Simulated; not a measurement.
# Formation energy and levels of the complex V_Be-P_C in Be2C (Fm-3m), part 3 of 3

Aim: at which Fermi levels does V_Be-P_C in Be2C (Fm-3m) change its charge? The model is a cell of 81 host atoms with 1 site emptied and P put on another atom's site.

Place-levels on PBE runs: charge-transition levels and formation energies with image-charge correction and potential alignment at the atomic sites.

So far. Step 3 (Levels against the band edges, PBE): Under PBE the gap is 1.17 eV, (+1/0) 0.00 (with band filling), (0/−1) 0.00 (with band filling), (−1/−2) 1.30 (outside the gap) (with band filling) eV.

## (4) Levels against the band edges, LDA

Level of this step: place-levels on LDA runs: charge-transition levels and formation energies with image-charge correction and potential alignment at the atomic sites.

LDA on the same structure is run to see how far the result rests on the functional, though not on the errors that semilocal functionals share; the sampling changes too, to the zone centre alone, so differences hold both changes.

qm2_M1.lda/input.yaml

```yaml
crystal:
  checkpoint: "../qm2_M1.relax.run"
  host: checkpoint
total_charge: -2
basis:
  ecutwfc: 420
  xc_grid: 2
hamiltonian:
  xc: lda
kpoints:
  mp_grid: { grid: [1, 1, 1] }
magnetization:
  spin_polarized: true
  initial_magnetization: 1
  spin_locking: { lock_magnetization: hard }
scf:
  occupations: { method: fermi_dirac, width: 0.01 }
  max_iter: 60
output:
  forces: true
  eigenvalues: true
  charged_corrections:
    epsilon: 6.98
    static_epsilon: 14.93
    defect_position: [0.375, 0.541667, 0.375]
checkpoint:
  write: "../qm2_M1.lda.run"
  compress: false
  write_wavefunctions: false
  write_every: 100000
```

Elapsed: 19 s, on 2 threads of Arm Neoverse V1, shared host; peak memory 0.91 GiB; 36 s of CPU time.

levels.lda.yaml

```yaml
host:
  run: host.lda.run
states: [qm2_M1.lda.run, qm1.lda.run, qm1_M2.lda.run, q0_M1.lda.run, qp1.lda.run, qp1_M2.lda.run]
geometry_from:
  qm2_M1.lda.run: qm2_M1.relax.run
  qm1.lda.run: qm1.relax.run
  qm1_M2.lda.run: qm1_M2.relax.run
  q0_M1.lda.run: q0_M1.relax.run
  qp1.lda.run: qp1.relax_smeared.run
  qp1_M2.lda.run: qp1_M2.relax.run
chemical_potentials:
  Be:
    energy: -88.236879
    dataset: <sha256 of the dataset>
  C:
    energy: -242.992617
    dataset: <sha256 of the dataset>
  P:
    energy: -725.958304
    dataset: <sha256 of the dataset>
```

Run with:

```console
$ dft place-levels levels.lda.yaml -- --threads 2 --pin off --max-ram 3768MiB
```

Numbers of over 12 decimals in the logs are rounded to 6 here.

The program printed:

```text
(+1/0) 0.045 eV above the valence edge, 1.031 eV under the conduction edge
(0/-1) 0.269 eV above the valence edge, 0.807 eV under the conduction edge
[...]
formation energy of charge +1: +2.940 eV with the Fermi level at the valence edge
formation energy of charge 0: +2.984 eV with the Fermi level at the valence edge
formation energy of charge -1: +3.253 eV with the Fermi level at the valence edge
formation energy of charge -2: +4.422 eV with the Fermi level at the valence edge
  edges by lda of host.levels_from (<dir>), its mesh sampled to repeats of 9.18 Å (the valence edge -0.000 eV and the conduction edge -1.292 eV from those of the host's own run), gap 1.075 eV; the host is sampled to repeats of 9.18 Å
[... the lines on each state left out ...]
```

The job ended after 1.9 s (2 threads).

Under LDA the gap is 1.08 eV, (+1/0) 0.04, (0/−1) 0.27, (−1/−2) 1.17 (outside the gap) (with band filling) eV; the stage before (PBE, at other k-points) gave a gap of 1.17 eV and levels within 0.27 eV of these.

## (5) place-levels, PBEsol

PBEsol on the same structure is run to see how far the result rests on the functional, though not on the errors that semilocal functionals share.

qm2_M1.pbesol/input.yaml, as its differences from qm2_M1.lda/input.yaml of step 4:

```diff
@@ -8,3 +8,3 @@
 hamiltonian:
-  xc: lda
+  xc: pbesol
 kpoints:
@@ -26,3 +26,4 @@
 checkpoint:
-  write: "../qm2_M1.lda.run"
+  read: "../qm2_M1.relax.run"
+  write: "../qm2_M1.pbesol.run"
   compress: false
```

The job ended after 15 s (2 threads; peak memory 0.95 GiB).

levels.pbesol.yaml

```yaml
host:
  run: host.pbesol.run
states: [qm2_M1.pbesol.run, qm1.pbesol.run, qm1_M2.pbesol.run, q0_M1.pbesol.run, qp1.pbesol.run, qp1_M2.pbesol.run]
geometry_from:
  qm2_M1.pbesol.run: qm2_M1.relax.run
  qm1.pbesol.run: qm1.relax.run
  qm1_M2.pbesol.run: qm1_M2.relax.run
  q0_M1.pbesol.run: q0_M1.relax.run
  qp1.pbesol.run: qp1.relax_smeared.run
  qp1_M2.pbesol.run: qp1_M2.relax.run
chemical_potentials:
  Be:
    energy: -90.352386
    dataset: <sha256 of the dataset>
  C:
    energy: -246.667945
    dataset: <sha256 of the dataset>
  P:
    energy: -740.035931
    dataset: <sha256 of the dataset>
```

Run with:

```console
$ dft place-levels levels.pbesol.yaml -- --threads 2 --pin off --max-ram 3768MiB
```

The program printed:

```text
(+1/0) 0.049 eV above the valence edge, 0.916 eV under the conduction edge
(0/-1) 0.275 eV above the valence edge, 0.689 eV under the conduction edge
[...]
formation energy of charge +1: +3.090 eV with the Fermi level at the valence edge
formation energy of charge 0: +3.138 eV with the Fermi level at the valence edge
formation energy of charge -1: +3.413 eV with the Fermi level at the valence edge
formation energy of charge -2: +4.496 eV with the Fermi level at the valence edge
  edges by pbesol of host.levels_from (<dir>), its mesh sampled to repeats of 9.18 Å (the valence edge -0.000 eV and the conduction edge -1.308 eV from those of the host's own run), gap 0.964 eV; the host is sampled to repeats of 9.18 Å
[... the lines on each state left out ...]
```

Run time: 2 s. Hardware: 2 threads.

Under PBEsol the gap is 0.96 eV, (+1/0) 0.05, (0/−1) 0.28, (−1/−2) 1.08 (outside the gap) (with band filling) eV; the stage before (LDA) gave a gap of 1.08 eV and levels within 0.09 eV of these.

## (6) A changed set-up

In this try the input is made faulty on purpose, to show what that does.

A choice is tested by changing it alone.

levels.try0.yaml is levels.point.yaml with these lines changed:

```diff
+epsilon: 1.0001
+static_epsilon: 1.0001
```

Run with:

```console
$ dft place-levels levels.try0.yaml -- --threads 2 --pin off --max-ram 3768MiB
```

The program printed:

```text
(+1/0) 0.008 eV beneath the valence edge (-1.924 eV without the band-filling correction), in the valence band
[...]
formation energy of charge +1: +3.563 eV with the Fermi level at the valence edge
formation energy of charge 0: +3.555 eV with the Fermi level at the valence edge
formation energy of charge -1: +4.802 eV with the Fermi level at the valence edge
formation energy of charge -2: +6.114 eV with the Fermi level at the valence edge
[...]
[... the lines on each state left out ...]
```

It took 1 s on 2 threads of Arm Neoverse V1, shared host.

The change: no screening of the image charge.

Levels in eV above the valence top; the changed ones are not the defect's:

|  | gap (eV) | (+1/0) | (0/−1) | (−1/−2) |
| --- | --- | --- | --- | --- |
| changed | 1.17 | -0.01 | 1.25 | 1.31 |
| as set up | 1.17 | 0.00 | 0.00 | 1.30 |

The largest shift is 1.25 eV, band-filling terms included.

## (7) Cost and result

Levels between neighbouring charges, in eV above each run's own valence top:

|  | gap (eV) | (+1/0) | (0/−1) | (−1/−2) | CPU time a state at this stage (restarts are quicker than cold starts) |
| --- | --- | --- | --- | --- | --- |
| PBE, 2×2×2 shifted mesh | 1.17 | 0.00 | 0.00 | 1.30 | 4.4 min |
| LDA on PBE structures, zone centre alone | 1.08 | 0.04 | 0.27 | 1.17 | 29 s |
| PBEsol on PBE structures, zone centre alone | 0.96 | 0.05 | 0.28 | 1.08 | 23 s |

## (8) Results

- gap of the host: 1.17 eV (PBE)
- level (plus 1/0): 0.00 eV above the valence top (-0.38 eV above the valence top without the band-filling term)
- level (0/minus 1): 0.00 eV above the valence top (-0.07 eV above the valence top without the band-filling term)
- level (minus 1/minus 2): 1.30 eV above the valence top, past the conduction bottom (2.27 eV above the valence top without the band-filling term)
- lowest of the charges placed, just above the valence top (0.02 eV): −1
- lowest of the charges placed, just below the conduction bottom (0.02 eV): −1
- lowest formation energy at mid-gap of the charges run, Be-rich: 2.07 eV
- lowest formation energy at mid-gap of the charges run, C-rich: 2.48 eV

What this shows: Of the charges placed (−2, −1, 0 and +1), −1 is the lowest from 0.02 eV above the valence top to 0.02 eV below the conduction bottom, a gap of 1.17 eV. States placed: +1 at 0 μB and 2 μB; 0 at 1 μB; −1 at 0 μB and 2 μB; −2 at 1 μB. Other spin states or structures, where not listed, weren't placed. The program finds carriers beyond a band edge of the host and adds a band-filling term at charge −2 (-0.97 eV), 0 (-0.07 eV) and +1 (-0.45 eV); steps to such a charge show no bound level, and a defect level inside a band would be read the same way. P is taken at its element; compounds, which aren't counted here, bound the chemical potentials and would shift these formation energies. Keep in mind: PBE makes the gap too small and tends to spread out bound carriers; force components of up to 0.47 eV/Å remain in a run at the final settings.

[Logs are printed without paths, hosts, clocks, repeated set-up lines and the standing remarks that a program may print on its own settings, such as how far it seeks lower states.]

[Hosts, paths, dates, database ids (printed as entryN), source tags and the programs' standing remarks are cut or masked in the printed files.]

[Where a table of states has a column of steps, it counts the stored structures, which are thinned; the runs took as many ionic steps or more.]

[A defect's name tells the site on which it was built; relaxed atoms can leave that site.]

[For some hosts the program warned that the k-mesh of the response run may be too coarse for force constants and the static dielectric constant; such warnings are not shown here.]
